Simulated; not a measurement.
**Optical response of SnS2 (Berndtite-2T)**

Aim: the dielectric function of SnS2 (Berndtite-2T), and the optical constants that follow from it. The cell comes from an older database entry, whose edges can differ from later determinations, mostly by under a per cent.

Method: DFT, PBE, plane-wave PAW, default files, scalar-relativistic, independent-particle optical response without local fields.

This is a report of a sequence of runs, with most program output left out.

The database entry behind the starting cell differs from later determinations by our own check (c about 0.5 % short), so it need not match the best structure at ambient conditions.

## 1. The starting structure

The structure is trigonal, space group P-3m1 (No. 164). The conventional cell has a = 3.639 Å, b = 3.639 Å, c = 5.868 Å, α = 90.00°, β = 90.00°, γ = 120.00°. Nearest to Sn lie 6 S at 2.56 Å. Nearest to S lie 3 Sn at 2.56 Å. Farther neighbours and most contacts between anions are not listed.

## 2. Ground state and bands

First the ground state: is it a metal or has it a gap?

This step: DFT, PBE, plane-wave PAW, default files, scalar-relativistic, ground state.

Input file input.yaml:

```yaml
crystal:
  lattice:
    - [3.639, 0.0, 0.0]
    - [-1.8195, 3.1514664444, 0.0]
    - [0.0, 0.0, 5.868]
  atoms:
    - { symbol: Sn, position: [0.0, 0.0, 0.0] }
    - { symbol: S, position: [0.6666666667, 0.3333333333, 0.75] }
    - { symbol: S, position: [0.3333333333, 0.6666666667, 0.25] }
kpoints:
  mp_grid: { grid: [7, 7, 4] }
  band_path:
    path:
      - [[0.0, 0.0, 0.0], [0.5, 0.0, 0.0], [0.33333333, 0.33333333, 0.0], [0.0, 0.0, 0.0], [0.0, 0.0, 0.5], [0.5, 0.0, 0.5], [0.33333333, 0.33333333, 0.5], [0.0, 0.0, 0.5]]
      - [[0.5, 0.0, 0.5], [0.5, 0.0, 0.0]]
      - [[0.33333333, 0.33333333, 0.0], [0.33333333, 0.33333333, 0.5]]
    npoints: 6
scf:
  occupations: { method: fermi_dirac, width: 0.05 }
  n_extra_bands: 7
hamiltonian:
  xc: pbe
  pseudopotentials: { kind: paw }
output:
  forces: true
  stress: true
  populations: true
  write_bands: true
  write_density: true
  write_potential: true
  elf: true
  volumetric_format: npy
```

Started as:

```
dft run input.yaml --threads 4 --pin off --max-ram 8192MiB --backend cpu --events-out ev --progress --plain --runs-dir out
```

Elapsed: 1.2 s, on 4 threads of Arm Neoverse V1, shared host; peak memory 0.42 GiB.

Numbers from this step:

| Quantity | Value |
| --- | --- |
| free energy | -7829.3977 eV |
| Fermi energy | 7.384 eV |
| gap by band count | 1.457 eV |
| electrons | 26 |
| symmetry operations | 12 |
| pressure | 4.299 GPa |
| volume | 67.30 Å³ |
| gap on the path | 1.423 eV |
| least direct gap on the path | 1.947 eV |

There is a gap, 1.42 eV on the path, so no carriers' term is needed. The cell is left with a pressure of 4.3 GPa and forces up to 0.25 eV/Å, as it stands unrelaxed at this level.

Electronic bands along the path, in eV, zero at the Fermi level; v1 is the highest filled band, c1 the lowest empty one:

```csv
point,v4,v3,v2,v1,c1,c2,c3,c4
Γ,-1.39,-1.11,-1.11,-0.73,1.24,2.92,4.70,4.70
halfway,-2.93,-2.62,-0.92,-0.89,1.89,3.97,5.45,5.58
M,-3.50,-3.31,-1.78,-1.04,0.99,3.74,5.19,5.39
halfway,-3.94,-3.46,-1.93,-1.83,1.38,5.08,5.34,6.04
K,-4.32,-3.98,-2.16,-2.16,1.31,6.25,6.25,7.03
halfway,-4.05,-2.03,-1.91,-0.89,2.07,4.99,5.05,5.74
Γ,-1.39,-1.11,-1.11,-0.73,1.24,2.92,4.70,4.70
halfway,-1.44,-1.44,-1.03,-1.03,1.93,2.96,4.57,4.57
A,-1.48,-1.48,-0.97,-0.97,2.40,3.00,4.44,4.44
halfway,-2.48,-2.36,-2.06,-1.14,1.63,4.42,5.55,5.70
L,-3.15,-2.56,-1.48,-1.39,0.77,3.95,4.80,5.62
halfway,-4.20,-3.33,-1.31,-1.13,1.65,4.47,5.19,5.56
H,-4.84,-4.36,-1.09,-1.09,2.35,4.63,4.63,6.37
halfway,-3.37,-2.50,-1.60,-1.50,2.05,4.63,5.62,5.70
A,-1.48,-1.48,-0.97,-0.97,2.40,3.00,4.44,4.44
jump to L,-3.15,-2.56,-1.48,-1.39,0.77,3.95,4.80,5.62
halfway,-3.24,-3.10,-1.46,-1.21,0.74,3.83,5.50,5.78
M,-3.50,-3.31,-1.78,-1.04,0.99,3.74,5.19,5.39
jump to K,-4.32,-3.98,-2.16,-2.16,1.31,6.25,6.25,7.03
halfway,-4.62,-4.17,-1.61,-1.61,1.80,5.38,5.38,6.71
H,-4.84,-4.36,-1.09,-1.09,2.35,4.63,4.63,6.37
```

ELF in the ac plane at fractional y = 0.000, with atoms of Sn within 0.2 Å of it. It is the smooth field of the valence electrons, not physical close to the nuclei.

Ten even steps from '_' (0.00) to '@' (0.76), each cell a mean:
```
____..------::::::------..__
__..::----==========----::..
::------==****##****==------
------==**%%%%%%%%##**------
::::--++##@@@@@@@@%%**==::::
....::==##@@@@@@@@%%**--::..
____..==**%%@@@@@@%%**--..__
____..::++%%@@@@%%##++::____
______..--==****++==::..____
________....::::....________
____________________________
__________..........________
______..::==++++==--::______
______::++##%%%%%%**==..____
____..--**%%@@@@@@%%**::..__
....::==##@@@@@@@@%%**--....
::::--++##@@@@@@@@%%##==::::
::::--==**%%@@@@%%%%**==--::
--------++########**++------
..::------==++++++==----::..
____..------::::--------..__
____..----::::..::::--::____
```
Atoms in or near the plane, at fractional coordinates: Sn at (0.00, 0.00).

Valence density in the ac plane at fractional y = 0.000, with atoms of Sn within 0.2 Å of it. It is the smooth field of the valence electrons, not physical close to the nuclei.

Ten steps, logarithmic in the rise over the least value, from '_' (0 e/Å³) to '@' (15 e/Å³), each cell a mean:
```
@@%%**==::..........::++##%%
####++--::........::::==++##
++==--::::::::::::::::::--==
::::::::::::::::::::::::::::
........::::::::::::........
____......::::::::::......__
______......::::::....______
________............________
____________......__________
____________________________
____________________________
____________________________
______________..____________
__________..........________
________....::::::....______
______....::::::::::....____
..........::::::::::........
::::::::::::::::::::::::::::
==----::::::::::::::::::--==
##**++--::........::::--++**
@@%%**==::..........::==##%%
@@@@##==::..........::++##@@
```
Atoms in or near the plane, at fractional coordinates: Sn at (0.00, 0.00).

## 3. Spectrum

With the density converged, the vertical transitions are summed over the zone.

This step: DFT, PBE, plane-wave PAW, default files, scalar-relativistic, independent-particle optical response without local fields.

input.yaml, the sections that differ from step 2:

```yaml
kpoints:
  mp_grid: { grid: [7, 7, 4] }
scf:
  occupations: { method: fixed }
output:
  optics:
    e_range: [0, 20]
    de: 0.05
    sigma: 0.1
    nscf_kmesh: { grid: [9, 9, 5] }
    bands: { spectra_wanted_up_to: 20 }
# crystal, hamiltonian: as in step 2
```

It took 50 s on 4 threads; peak memory 0.97 GiB.

This step gave:

- electronic dielectric constant ε∞, mean over x, y and z (by symmetry where fewer were run): 8.782
- absorption onset, first axis (α over 10⁴ cm⁻¹, or the direct gap if that lies higher): 1.936 eV
- main peak of Im epsilon, first axis: 5.531 eV
- photocurrent from vertical transitions in a film 500 nm thick on a perfect mirror (two passes), AM1.5G, no front reflection, all carriers collected: 15.57 mA/cm²
- least direct gap on the mesh: 1.936 eV
- bands summed: 47
- spectra valid up to: 29.11 eV
- program's estimate of the k-sum error in Im epsilon: 0.07 %
- electrons in the f-sum: 19.33

The Im ε has structure finer than the step of the table below, so its rows give means over 0.5 eV, whole bins alone (the curve runs from 0 to 20 eV). Peaks (eV: height): E ∥ x or y 4.35: 16.0, 5.55: 16.7, 6.35: 11.1, 8.90: 6.45; E ∥ z 2.55: 7.03, 5.60: 15.9, 6.35: 17.1.

Im ε against photon energy; means over each step:

```csv
photon energy (eV),E ∥ x or y,E ∥ z
1.5,2.3e-4,7.4e-5
2.0,0.689,2.04
2.5,2.58,6.75
3.0,4.82,5.67
3.5,5.17,3.79
4.0,13.3,3.29
4.5,14.1,4.32
5.0,14.2,7.24
5.5,15.6,13.8
6.0,10.5,14.5
6.5,9.56,15.2
7.0,6.20,9.94
7.5,4.78,5.56
8.0,3.19,3.52
8.5,4.33,4.15
9.0,5.36,5.07
9.5,3.50,4.12
10.0,2.79,3.50
10.5,2.13,2.60
11.0,1.89,1.78
11.5,1.66,1.54
12.0,1.28,1.38
12.5,1.08,1.41
13.0,1.06,1.11
13.5,1.02,0.920
14.0,0.845,0.671
14.5,0.642,0.570
15.0,0.528,0.444
15.5,0.419,0.384
16.0,0.374,0.406
16.5,0.349,0.386
17.0,0.313,0.361
17.5,0.297,0.311
18.0,0.252,0.295
18.5,0.205,0.251
19.0,0.197,0.229
19.5,0.180,0.210
```

The Re ε by photon energy:

```csv
photon energy (eV),E ∥ x or y,E ∥ z
0.0,8.97,8.40
0.5,9.08,8.51
1.0,9.41,8.91
1.5,10.1,9.83
2.0,11.9,13.6
2.5,12.9,9.83
3.0,12.3,6.20
3.5,14.2,7.06
4.0,14.3,7.77
4.5,5.75,9.75
5.0,5.95,11.9
5.5,1.46,11.1
6.0,-3.52,2.90
6.5,-4.15,-2.36
7.0,-3.36,-4.90
7.5,-3.37,-5.18
8.0,-1.97,-2.52
8.5,-0.0526,-0.782
9.0,-2.90,-1.34
9.5,-2.41,-2.48
10.0,-2.47,-2.31
10.5,-2.12,-2.57
11.0,-1.70,-2.05
11.5,-1.66,-1.64
12.0,-1.50,-1.40
12.5,-1.10,-1.14
13.0,-0.941,-1.29
13.5,-0.847,-1.03
14.0,-0.920,-0.956
14.5,-0.725,-0.744
15.0,-0.605,-0.559
15.5,-0.457,-0.369
16.0,-0.309,-0.237
16.5,-0.205,-0.165
17.0,-0.129,-0.114
17.5,-0.0488,-0.0340
18.0,-0.00193,0.0284
18.5,0.0821,0.0656
19.0,0.153,0.144
19.5,0.192,0.175
20.0,0.247,0.213
```

The reflectivity at normal incidence has structure finer than the step of the table below, so its rows give means over 0.5 eV, whole bins alone (the curve runs from 0 to 20 eV). Peaks (eV: height): E ∥ x or y 4.35: 44.8, 5.85: 53.0, 6.65: 54.0, 12.10: 51.2, 15.25: 49.0; E ∥ z 2.15: 34.8, 7.55: 59.6, 10.80: 56.0, 14.00: 55.3.

Table of reflectivity at normal incidence by photon energy; means over each step:

```csv
photon energy (eV),E ∥ x or y (%),E ∥ z (%)
0.5,25.2,24.0
1.0,25.9,24.8
1.5,27.3,26.8
2.0,30.1,32.5
2.5,32.4,32.6
3.0,33.3,27.3
3.5,35.5,24.1
4.0,43.2,25.0
4.5,42.7,29.4
5.0,43.2,34.8
5.5,49.1,42.5
6.0,49.4,44.6
6.5,51.3,51.9
7.0,50.6,55.2
7.5,50.1,58.6
8.0,41.6,46.0
8.5,29.6,33.3
9.0,44.8,39.1
9.5,47.6,45.2
10.0,49.6,46.4
10.5,50.0,52.3
11.0,46.5,53.3
11.5,47.8,49.2
12.0,50.3,46.6
12.5,46.2,42.6
13.0,42.6,49.5
13.5,41.2,48.7
14.0,46.5,53.6
14.5,48.0,51.1
15.0,48.3,51.1
15.5,47.9,45.8
16.0,43.0,36.8
16.5,38.1,33.3
17.0,34.5,30.7
17.5,29.8,28.0
18.0,27.8,23.6
18.5,22.6,21.6
19.0,16.6,16.7
19.5,13.8,14.5
```

Table of loss function −Im 1/ε at q → 0 by energy loss; read off at these points:

```csv
energy loss (eV),E ∥ x or y,E ∥ z
1.0,0,0
2.0,0.00525,0.00672
3.0,0.0294,0.0806
4.0,0.0350,0.0448
5.0,0.0566,0.0370
6.0,0.0907,0.0677
7.0,0.126,0.0813
8.0,0.232,0.187
9.0,0.141,0.183
10.0,0.201,0.199
11.0,0.292,0.241
12.0,0.328,0.357
13.0,0.527,0.384
14.0,0.541,0.481
15.0,0.818,0.871
16.0,1.58,1.80
17.0,2.77,2.51
18.0,3.96,3.39
18.4,4.56,3.70
18.6,3.99,3.77
19.0,3.16,3.14
20.0,1.78,2.29
```

Values under 1 per cm are given as 1. Table of absorption coefficient by photon energy:

```csv
photon energy (eV),E ∥ x or y (1/cm),E ∥ z (1/cm)
0.000,1,1
0.500,1,1
1.000,1,1
1.500,1,1
2.000,21818,34350
2.500,87065,2.7e5
3.000,2.2e5,3.4e5
3.500,2.2e5,2.4e5
4.000,7.1e5,2.2e5
4.500,1.0e6,3.1e5
5.000,1.2e6,5.0e5
5.500,1.5e6,1.1e6
6.000,1.6e6,1.5e6
6.500,1.8e6,2.0e6
7.000,1.6e6,2.0e6
7.500,1.6e6,1.9e6
8.000,1.4e6,1.5e6
8.500,1.3e6,1.4e6
9.000,2.0e6,1.7e6
9.500,1.8e6,1.8e6
10.000,1.8e6,1.8e6
10.500,1.7e6,1.9e6
11.000,1.6e6,1.7e6
11.500,1.6e6,1.6e6
12.000,1.6e6,1.6e6
12.500,1.5e6,1.5e6
13.000,1.4e6,1.6e6
13.500,1.4e6,1.5e6
14.000,1.5e6,1.5e6
14.500,1.4e6,1.3e6
15.000,1.3e6,1.2e6
15.500,1.2e6,1.1e6
16.000,1.0e6,9.7e5
16.500,9.3e5,9.1e5
17.000,8.3e5,8.6e5
17.500,7.4e5,7.3e5
18.000,6.5e5,6.6e5
18.500,4.9e5,5.8e5
19.000,4.2e5,4.8e5
19.500,3.7e5,4.4e5
20.000,2.9e5,3.5e5
```

From ε follow the optical constants at some laser and lamp lines:

```csv
wavelength (nm),n xy,k xy,R (%) xy,1/α xy,n z,k z,R (%) z,1/α z
1550,3.04,0.000,25.5,over 1 mm,2.95,0.000,24.4,over 1 mm
1064,3.10,0.000,26.2,over 1 mm,3.02,0.000,25.3,over 1 mm
800,3.20,0.000,27.4,over 1 mm,3.16,0.000,27.0,over 1 mm
450,3.66,0.530,33.4,68 nm,3.01,1.080,30.2,33 nm
365,3.67,0.578,33.7,50 nm,2.68,0.693,23.6,42 nm
308,4.11,1.802,44.0,14 nm,2.86,0.547,24.7,45 nm
193,1.98,2.701,51.0,5.7 nm,2.84,2.959,51.7,5.2 nm
```

Rows near the edge hang on the gap, which this functional as a rule makes too small, and phonon-assisted absorption is left out.

Through 1 µm of it, D65 light comes out red, dark (x = 0.685, y = 0.314; 2 % transmitted). A larger true gap would move the edge to shorter wavelengths and change the colour.

At 1064 nm the birefringence n(z) − n(x) is -0.076: the crystal is uniaxial negative at this level.

The f-sum over the summed bands holds 19.3 of the cell's 26 electrons outside the frozen cores, 12 of which lie in bands more than 12 eV below the Fermi level, whose transitions come at higher energies. Up to 20 eV the strength has a mean oscillator energy of 6.0 eV, close to the main peak.

## 4. Static response with local fields

Perturbation theory gives the static response with local fields and the functional's kernel, and it needs no empty bands.

This step: DFT, PBE, plane-wave PAW, default files, scalar-relativistic, static field response by perturbation theory with local fields.

input.yaml, as its differences from that of step 3:

```diff
@@ -16,8 +16,2 @@
   pseudopotentials: { kind: paw }
-output:
-  optics:
-    e_range: [0, 20]
-    de: 0.05
-    sigma: 0.1
-    nscf_kmesh: { grid: [9, 9, 5] }
-    bands: { spectra_wanted_up_to: 20 }
+dielectric: {}
```

Elapsed: 32 s, on 4 threads; peak memory 0.67 GiB.

Read-outs, printed or worked out from the files:

| Property | Result |
| --- | --- |
| electronic dielectric constant ε∞, mean over x, y and z (by symmetry where fewer were run) | 7.663 |

ε∞ with local fields:

```
8.42 0.00 0.00
0.00 8.42 0.00
0.00 0.00 6.15
```

Diagonal elements. Born, by row:

```csv
atom,Z*xx (e),Z*yy (e),Z*zz (e)
Sn1,4.9,4.9,1.856
S2,-2.45,-2.45,-0.928
S3,-2.45,-2.45,-0.928
```

The principal values of the ε∞ with local fields are 6.15, 8.42 and 8.42.

## 5. Results

```yaml
gap_on_the_path: 1.42 eV
least_direct_gap_on_the_path: 1.95 eV
electronic_dielectric_constant_eps_infinity_mean_over_x_y_and_z_by_symmetry_where_fewer_were_run_independent_particles: 8.78
absorption_onset_first_axis_alpha_over_1e4_cm_minus1_or_the_direct_gap_if_that_lies_higher: 1.94 eV
main_peak_of_im_epsilon_first_axis: 5.53 eV
photocurrent_from_vertical_transitions_in_a_film_500_nm_thick_on_a_perfect_mirror_two_passes_am1p5g_no_front_reflection_all_carriers_collected: 15.6 mA/cm²
electronic_dielectric_constant_eps_infinity_mean_over_x_y_and_z_by_symmetry_where_fewer_were_run_static_response_with_local_fields: 7.66
```

**Reading.** At this level (PBE, independent particles) SnS2 has a mean ε∞ = 8.78 (7.66 with local fields) and n = 3.04 at 1550 nm (E ∥ x); absorption sets in near 1.9 eV, and Im ε peaks at 5.5 eV (E ∥ x). The gap is indirect (1.42 eV), so absorption without phonons can begin only at the direct gap of 1.95 eV. Absorption passes 10⁴ cm⁻¹ from the direct gap on, 1.94 eV, inside the visible range. Distinct maxima of Im ε, read by a parabola through the highest points, lie at 4.35 eV (16), 5.02 eV (15), 5.53 eV (17) and 6.36 eV (11) for E ∥ x or y. The static values by axis are 8.97 (xy), 8.40 (z). The f-sum over the summed bands holds 19.3 of the cell's 26 electrons outside the frozen cores, 12 of which lie in bands more than 12 eV below the Fermi level, whose transitions come at higher energies. Up to 20 eV the strength has a mean oscillator energy of 6.0 eV, close to the main peak. Through 1 µm of it, D65 light comes out red, dark (x = 0.685, y = 0.314; 2 % transmitted). A larger true gap would move the edge to shorter wavelengths and change the colour. At 1064 nm the birefringence n(z) − n(x) is -0.076: the crystal is uniaxial negative at this level. In the base spectrum excitons and phonon-assisted transitions are missing, and so are local fields; PBE gaps are as a rule too small, which pulls the onset down and ε∞ up. In the base run ε includes the program's bounded estimate of what the bands above those summed add. Spin-orbit coupling is left out although heavy atoms are present.

[Logs are printed without paths, hosts, clocks, repeated set-up lines and the standing remarks that a program may print on its own settings, such as how far it seeks lower states.]

[Hosts, paths, dates, database ids (printed as entryN), source tags and the programs' standing remarks are cut or masked in the printed files.]
